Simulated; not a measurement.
## ZrB2: what the settings do to the optical spectrum

Settings are changed, step by step, from a base run on ZrB2.

Method: DFT, PBE, plane-wave PAW, default files, scalar-relativistic, independent-particle optical response without local fields.

## 1. Starting point

It takes space group P6/mmm (No. 191, hexagonal). The conventional cell has a = 3.170 Å, b = 3.170 Å, c = 3.533 Å, α = 90.00°, β = 90.00°, γ = 120.00°. Nearest to Zr lie 12 B at 2.54 Å. B has 3 B at 1.83 Å and 6 Zr at 2.54 Å nearest. Farther neighbours are not listed.

## 2. Spectrum

With the density converged, the vertical transitions are summed over the zone.

Input file input.yaml:

```yaml
crystal:
  lattice:
    - [3.17, 0.0, 0.0]
    - [-1.585, 2.74530053, 0.0]
    - [0.0, 0.0, 3.533]
  atoms:
    - { symbol: Zr, position: [0.0, 0.0, 0.0] }
    - { symbol: B, position: [0.6666666667, 0.3333333333, 0.5] }
    - { symbol: B, position: [0.3333333333, 0.6666666667, 0.5] }
kpoints:
  mp_grid: { grid: [11, 11, 8] }
scf:
  occupations: { method: fermi_dirac, width: 0.05 }
hamiltonian:
  xc: pbe
  pseudopotentials: { kind: paw }
output:
  optics:
    e_range: [0, 20]
    de: 0.05
    sigma: 0.15
    drude_damping: 0.05
    nscf_kmesh: { grid: [12, 12, 10] }
    bands: { spectra_wanted_up_to: 20 }
```

Launch:

```console
> dft run input.yaml --threads 4 --pin off --max-ram 8192MiB --backend cpu --events-out ev --progress --plain --runs-dir out
```

Numbers of over 12 decimals in the logs are rounded to 6 here.

What it wrote:

```text
[...]
Crystal: 3 atoms, lattice volume = 30.746 Å³
Basis set: ecut = 420 eV, 575 PW (Γ)
Bands: 13, of which v1, the nominal top of the filled ones, is band 9 counted from 1 (8 counted from 0)
[...]
Space group: P6/mmm (ITA 191), of the structure as read, at distance tolerance 3.1e-5 Å
k-points: 80 of 968
[...]
preconditioner: auto → none  [insulator: Δε(μ)=0.218 eV  Ē_g=8.843 eV  σ=0.050 eV  W_gap=0.79  n_scr=8 (ndim 8)  ℏωp=21.2 eV  f_vac=0.000  D(μ)=0.15/eV (n_scr^D=0)  ε∞_Penn≈6.7]
[...]
SCF 1 converged in 7 iterations: F = -4498.724096 eV  dr2 = 4.12e-12
[...]
SCF converged after 7 iterations
Free energy (F): -4498.724096 eV
[...]
Fermi energy:    15.649249 eV
[...]
(head of the table of spectra)
# intraband_term = drude
# n_periodic_directions = 3
# eps1_interband_at_0(xx yy zz xy xz yz) = 69.018052 69.018052 59.638858 0.000000 0.000000 0.000000
# eps1_interband_at_0_completed(xx yy zz) = 69.038543 69.038543 59.661042
# k_sum = mesh_cells
# eps2_relative_error = 0.0010
# drude_weight_relative_error = 0.0034
# eps1_interband_at_0_relative_error = 0.0161
# f_sum_interband_n_eff(xx yy zz) = 15.430023 15.430023 15.331617
# f_sum_interband_n_eff_momentum_only(xx yy zz) = 14.886754 14.886754 14.798091
# fermi_ev = 15.825777
# fermi_mp_grid = 12 12 10
# fermi_mp_shift = 0 0 0
# occupation_method = fermi_dirac
# smearing_width_ev = 5e-2
# drude_damping_ev = 5e-2
# drude_plasma_energy_squared_ev2(xx yy zz xy xz yz) = 19.843510 19.843510 17.820026 0.000000 0.000000 0.000000
# drude_plasma_energy_ev(xx yy zz) = 4.454605 4.454605 4.221377
# f_sum_intraband_n_eff(xx yy zz) = 0.442483 0.442483 0.397362
# f_sum_n_eff(xx yy zz) = 15.872507 15.872507 15.728979 of n_electrons = 18.000000
```

It took 61 s on 4 threads of Intel Xeon Platinum 8488C (Sapphire Rapids), shared host; peak memory 1.3 GiB; 4 min of CPU time.

Read-outs, printed or worked out from the files:

- main peak of the optical conductivity above 1 eV, first axis: 9.980 eV
- Drude plasma energy, first axis: 4.455 eV
- bands summed: 29
- spectra valid up to: 27.73 eV
- program's estimate of the k-sum error in Im epsilon: 0.1 %
- electrons in the f-sum: 15.87

The Im ε by photon energy; read off at these points:

```csv
photon energy (eV),E ∥ x or y,E ∥ z
0.5,32.3,27.0
1.0,32.1,27.4
1.5,27.9,27.7
2.0,22.5,23.2
2.5,17.1,18.5
3.0,13.7,14.4
3.5,12.1,13.4
4.0,11.3,13.3
4.5,9.26,10.6
5.0,8.59,8.91
5.5,8.94,9.03
6.0,8.43,8.13
6.5,7.70,7.65
7.0,8.17,8.92
7.5,8.43,10.5
8.0,7.63,7.85
8.5,8.07,9.99
9.0,8.09,6.88
9.5,6.81,6.03
10.0,7.33,5.55
10.5,5.36,4.32
11.0,3.63,2.89
11.5,3.45,2.33
12.0,2.97,2.35
12.5,2.49,1.97
13.0,2.11,1.65
13.5,1.90,1.57
14.0,1.63,1.46
14.5,1.21,0.996
15.0,1.06,0.957
15.5,0.921,0.874
16.0,0.786,0.693
16.5,0.698,0.474
17.0,0.672,0.486
17.5,0.576,0.498
18.0,0.546,0.532
18.5,0.504,0.507
19.0,0.431,0.389
19.5,0.361,0.365
20.0,0.359,0.378
```

## 3. Functional LDA

Another local or semilocal functional on the same cell shows how much of the result is the choice of functional.

This step: DFT, LDA, plane-wave PAW, default files, scalar-relativistic, independent-particle optical response without local fields.

input.yaml, as its differences from that of step 2:

```diff
@@ -14,3 +14,3 @@
 hamiltonian:
-  xc: pbe
+  xc: lda
   pseudopotentials: { kind: paw }
```

What it wrote:

```text
[...]
Crystal: 3 atoms, lattice volume = 30.746 Å³
Basis set: ecut = 420 eV, 575 PW (Γ)
Bands: 13, of which v1, the nominal top of the filled ones, is band 9 counted from 1 (8 counted from 0)
[...]
k-points: 80 of 968
[...]
SCF 1 converged in 7 iterations: F = -4380.246598 eV  dr2 = 6.54e-12
[...]
SCF converged after 7 iterations
Free energy (F): -4380.246598 eV
[...]
Fermi energy:    15.373810 eV
[...]
(head of the table of spectra)
# intraband_term = drude
# n_periodic_directions = 3
[...]
# eps1_interband_at_0_completed(xx yy zz) = 69.694595 69.694595 59.959047
# k_sum = mesh_cells
# eps2_relative_error = 0.0010
# drude_weight_relative_error = 0.0034
# eps1_interband_at_0_relative_error = 0.0163
# f_sum_interband_n_eff(xx yy zz) = 15.424474 15.424474 15.322561
# f_sum_interband_n_eff_momentum_only(xx yy zz) = 14.915358 14.915358 14.824731
# fermi_ev = 15.550578
# fermi_mp_grid = 12 12 10
# fermi_mp_shift = 0 0 0
# occupation_method = fermi_dirac
# smearing_width_ev = 5e-2
# drude_damping_ev = 5e-2
[...]
# drude_plasma_energy_ev(xx yy zz) = 4.440317 4.440317 4.201081
# f_sum_intraband_n_eff(xx yy zz) = 0.439649 0.439649 0.393550
# f_sum_n_eff(xx yy zz) = 15.864123 15.864123 15.716112 of n_electrons = 18.000000
```

Wall time 61 s (4 threads); peak memory 1.3 GiB.

This step gave:

```
main peak of the optical conductivity above 1 eV, first axis : 9.916 eV
Drude plasma energy, first axis                              : 4.440 eV
spectra valid up to                                          : 27.70 eV
electrons in the f-sum                                       : 15.86
```

The runs together, line E ∥ x or y. Im ε, E ∥ x or y against photon energy; read off at these points:

```csv
photon energy (eV),base run,functional LDA
1,32.1,32.3
2,22.5,22.7
3,13.7,13.7
4,11.3,11.2
5,8.59,8.49
6,8.43,8.29
7,8.17,8.18
8,7.63,7.53
9,8.09,8.06
10,7.33,7.54
11,3.63,3.63
12,2.97,2.98
13,2.11,2.18
14,1.63,1.64
15,1.06,1.06
16,0.786,0.788
17,0.672,0.680
18,0.546,0.553
19,0.431,0.416
20,0.359,0.367
```

The conductivity's main peak above 1 eV goes from 9.98 to 9.92 eV and the Drude plasma energy along the first axis goes from 4.45 to 4.44 eV, at about the same cost.

## 4. Functional r2SCAN

r2SCAN is a meta-GGA; through the kinetic-energy density it tends to open gaps somewhat over a GGA.

This step: DFT, r2SCAN, plane-wave PAW, default files, scalar-relativistic, independent-particle optical response without local fields.

input.yaml, as its differences from that of step 3:

```diff
@@ -14,3 +14,3 @@
 hamiltonian:
-  xc: lda
+  xc: r2scan
   pseudopotentials: { kind: paw }
```

What it wrote:

```text
[...]
Crystal: 3 atoms, lattice volume = 30.746 Å³
Basis set: ecut = 500 eV, 787 PW (Γ), exchange–correlation on 96×96×108 points (64 copies of the dense FFT grid, shifted against one another)
Bands: 13, of which v1, the nominal top of the filled ones, is band 9 counted from 1 (8 counted from 0)
[...]
k-points: 80 of 968
[...]
SCF 1 converged in 9 iterations: F = -4511.335449 eV  dr2 = 9.39e-13
[...]
SCF converged after 9 iterations
Free energy (F): -4511.335449 eV
[...]
Fermi energy:    15.775493 eV
[...]
(head of the table of spectra)
# intraband_term = drude
# n_periodic_directions = 3
[...]
# eps1_interband_at_0_completed(xx yy zz) = 64.451927 64.451927 56.457568
# k_sum = mesh_cells
# eps2_relative_error = 0.0010
# drude_weight_relative_error = 0.0039
# eps1_interband_at_0_relative_error = 0.0157
# f_sum_interband_n_eff(xx yy zz) = 16.168092 16.168092 16.064961
# f_sum_interband_n_eff_momentum_only(xx yy zz) = 14.187003 14.187003 14.104244
# fermi_ev = 15.956217
# fermi_mp_grid = 12 12 10
# fermi_mp_shift = 0 0 0
# occupation_method = fermi_dirac
# smearing_width_ev = 5e-2
# drude_damping_ev = 5e-2
[...]
# drude_plasma_energy_ev(xx yy zz) = 4.595464 4.595464 4.381721
# f_sum_intraband_n_eff(xx yy zz) = 0.470909 0.470909 0.428122
# f_sum_n_eff(xx yy zz) = 16.639001 16.639001 16.493083 of n_electrons = 18.000000
```

The job ended after 66 s (4 threads; peak memory 1.4 GiB).

Numbers from this step:

* main peak of the optical conductivity above 1 eV, first axis: 9.516 eV
* Drude plasma energy, first axis: 4.595 eV
* spectra valid up to: 29.14 eV
* electrons in the f-sum: 16.64

The runs together, line E ∥ x or y. Table of Im ε, E ∥ x or y by photon energy; read off at these points:

```csv
photon energy (eV),base run,functional r2SCAN
0.5,32.3,30.4
1.0,32.1,30.1
1.5,27.9,26.9
2.0,22.5,21.7
2.5,17.1,18.3
3.0,13.7,13.7
3.5,12.1,11.7
4.0,11.3,11.0
4.5,9.26,9.37
5.0,8.59,8.26
5.5,8.94,9.19
6.0,8.43,8.01
6.5,7.70,7.79
7.0,8.17,7.35
7.5,8.43,7.95
8.0,7.63,7.96
8.5,8.07,7.39
9.0,8.09,7.74
9.5,6.81,7.69
10.0,7.33,6.10
10.5,5.36,6.64
11.0,3.63,5.40
11.5,3.45,3.81
12.0,2.97,3.25
12.5,2.49,2.99
13.0,2.11,2.52
13.5,1.90,2.11
14.0,1.63,1.92
14.5,1.21,1.63
15.0,1.06,1.41
15.5,0.921,1.11
16.0,0.786,1.01
16.5,0.698,0.859
17.0,0.672,0.739
17.5,0.576,0.652
18.0,0.546,0.624
18.5,0.504,0.547
19.0,0.431,0.511
19.5,0.361,0.469
20.0,0.359,0.423
```

The conductivity's main peak above 1 eV goes from 9.98 to 9.52 eV and the Drude plasma energy along the first axis goes from 4.45 to 4.60 eV, at about the same cost.

## 5. Spin-orbit coupling

Spin-orbit coupling splits p, d and f bands, most on heavy atoms, and doubles the states to solve for.

This step: DFT, PBE, plane-wave PAW, default files, with spin-orbit coupling, independent-particle optical response without local fields.

input.yaml, as its differences from that of step 4:

```diff
@@ -14,4 +14,7 @@
 hamiltonian:
-  xc: r2scan
-  pseudopotentials: { kind: paw }
+  xc: pbe
+  pseudopotentials: { kind: paw_fr }
+magnetization:
+  noncollinear: true
+  spin_orbit: true
 output:
```

What it wrote:

```text
[...]
Crystal: 3 atoms, lattice volume = 30.746 Å³
Basis set: ecut = 420 eV, 575 PW (Γ)
Bands: 26, of which v1, the nominal top of the filled ones, is band 18 counted from 1 (17 counted from 0)
[...]
k-points: 80 of 968
[...]
SCF 1 converged in 9 iterations: F = -4499.578323 eV  dr2 = 2.62e-13
[...]
SCF converged after 9 iterations
Magnetization: |M| = 0.0000 μB,  M = (+0.0000, +0.0000, +0.0000) μB
[...]
Free energy (F): -4499.578323 eV
[...]
Fermi energy:    15.650790 eV
[...]
(head of the table of spectra)
# intraband_term = drude
# n_periodic_directions = 3
[...]
# eps1_interband_at_0_completed(xx yy zz) = 72.443510 72.443510 61.401707
# k_sum = mesh_cells
# eps2_relative_error = 0.0010
# drude_weight_relative_error = 0.0034
# eps1_interband_at_0_relative_error = 0.0176
# f_sum_interband_n_eff(xx yy zz) = 15.436446 15.436446 15.336231
# f_sum_interband_n_eff_momentum_only(xx yy zz) = 14.891308 14.891308 14.801114
# fermi_ev = 15.826906
# fermi_mp_grid = 12 12 10
# fermi_mp_shift = 0 0 0
# occupation_method = fermi_dirac
# smearing_width_ev = 5e-2
# drude_damping_ev = 5e-2
[...]
# drude_plasma_energy_ev(xx yy zz) = 4.427418 4.427418 4.202138
# f_sum_intraband_n_eff(xx yy zz) = 0.437098 0.437098 0.393748
# f_sum_n_eff(xx yy zz) = 15.873545 15.873545 15.729980 of n_electrons = 18.000000
```

The job ended after 8.5 min (4 threads; peak memory 2 GiB; 34 min of CPU time).

Numbers from this step:

```
main peak of the optical conductivity above 1 eV, first axis : 9.993 eV
Drude plasma energy, first axis                              : 4.427 eV
bands summed                                                 : 58
spectra valid up to                                          : 27.73 eV
electrons in the f-sum                                       : 15.87
```

The runs together, line E ∥ x or y. Table of Im ε, E ∥ x or y by photon energy; read off at these points:

```csv
photon energy (eV),base run,spin-orbit coupling
0.5,32.3,32.7
1.0,32.1,32.2
1.5,27.9,28.0
2.0,22.5,22.6
2.5,17.1,17.1
3.0,13.7,13.7
3.5,12.1,12.1
4.0,11.3,11.3
4.5,9.26,9.25
5.0,8.59,8.60
5.5,8.94,8.94
6.0,8.43,8.43
6.5,7.70,7.70
7.0,8.17,8.17
7.5,8.43,8.44
8.0,7.63,7.63
8.5,8.07,8.07
9.0,8.09,8.07
9.5,6.81,6.82
10.0,7.33,7.32
10.5,5.36,5.37
11.0,3.63,3.62
11.5,3.45,3.45
12.0,2.97,2.97
12.5,2.49,2.49
13.0,2.11,2.11
13.5,1.90,1.91
14.0,1.63,1.63
14.5,1.21,1.21
15.0,1.06,1.06
15.5,0.921,0.921
16.0,0.786,0.787
16.5,0.698,0.699
17.0,0.672,0.672
17.5,0.576,0.576
18.0,0.546,0.546
18.5,0.504,0.504
19.0,0.431,0.431
19.5,0.361,0.360
20.0,0.359,0.360
```

The conductivity's main peak above 1 eV hardly moves (9.980 to 9.993 eV) and the Drude plasma energy along the first axis goes from 4.45 to 4.43 eV, at 8.3 times the base run's time.

## 6. Runs side by side

Times are for 4 threads of Intel Xeon Platinum 8488C (Sapphire Rapids), shared host. The series side by side:

```csv
no.,run,"Drude plasma energy, first axis (eV)","main peak of the optical conductivity above 1 eV, first axis (eV)",time,memory (GiB)
1,spectrum,4.455,9.980,61 s,1.3
2,functional LDA,4.440,9.916,61 s,1.3
3,functional r2SCAN,4.595,9.516,66 s,1.4
4,spin-orbit coupling,4.427,9.993,8.5 min,2.0
```

## 7. What came out

- main peak of the optical conductivity above 1 eV, first axis: 9.98 eV
- Drude plasma energy, first axis: 4.45 eV

In words: The Drude plasma energy along the first axis moves most in “functional r2SCAN” (+3 %). It changes by under 1 % in “spin-orbit coupling” and “functional LDA”. Along x the bare Drude plasma energy is 4.5 eV; Re ε first rises through zero at 0.76 eV, far lower, because interband transitions screen the carriers. Im ε is 32 there, so the loss peak at that energy is weak. Across the runs of step 6 the Drude plasma energy, first axis runs from 4.43 eV (spin-orbit coupling) to 4.60 eV (functional r2SCAN), while the wall time spans a factor of 8.4. In the base run ε includes the program's bounded estimate of what the bands above those summed add. The carriers' damping of 0.05 eV is typed, not computed; at 0.8 eV the carriers give 6 % of Im ε along the first axis; the rest comes from the sum over bands, which at low energy also holds close bands and the noise of the mesh. The Fermi-Dirac width of 0.05 eV acts as an electron temperature of 580 K in the carriers' term.

[Logs are printed without paths, hosts, clocks, repeated set-up lines and the standing remarks that a program may print on its own settings, such as how far it seeks lower states.]

[Hosts, paths, dates, database ids (printed as entryN), source tags and the programs' standing remarks are cut or masked in the printed files.]
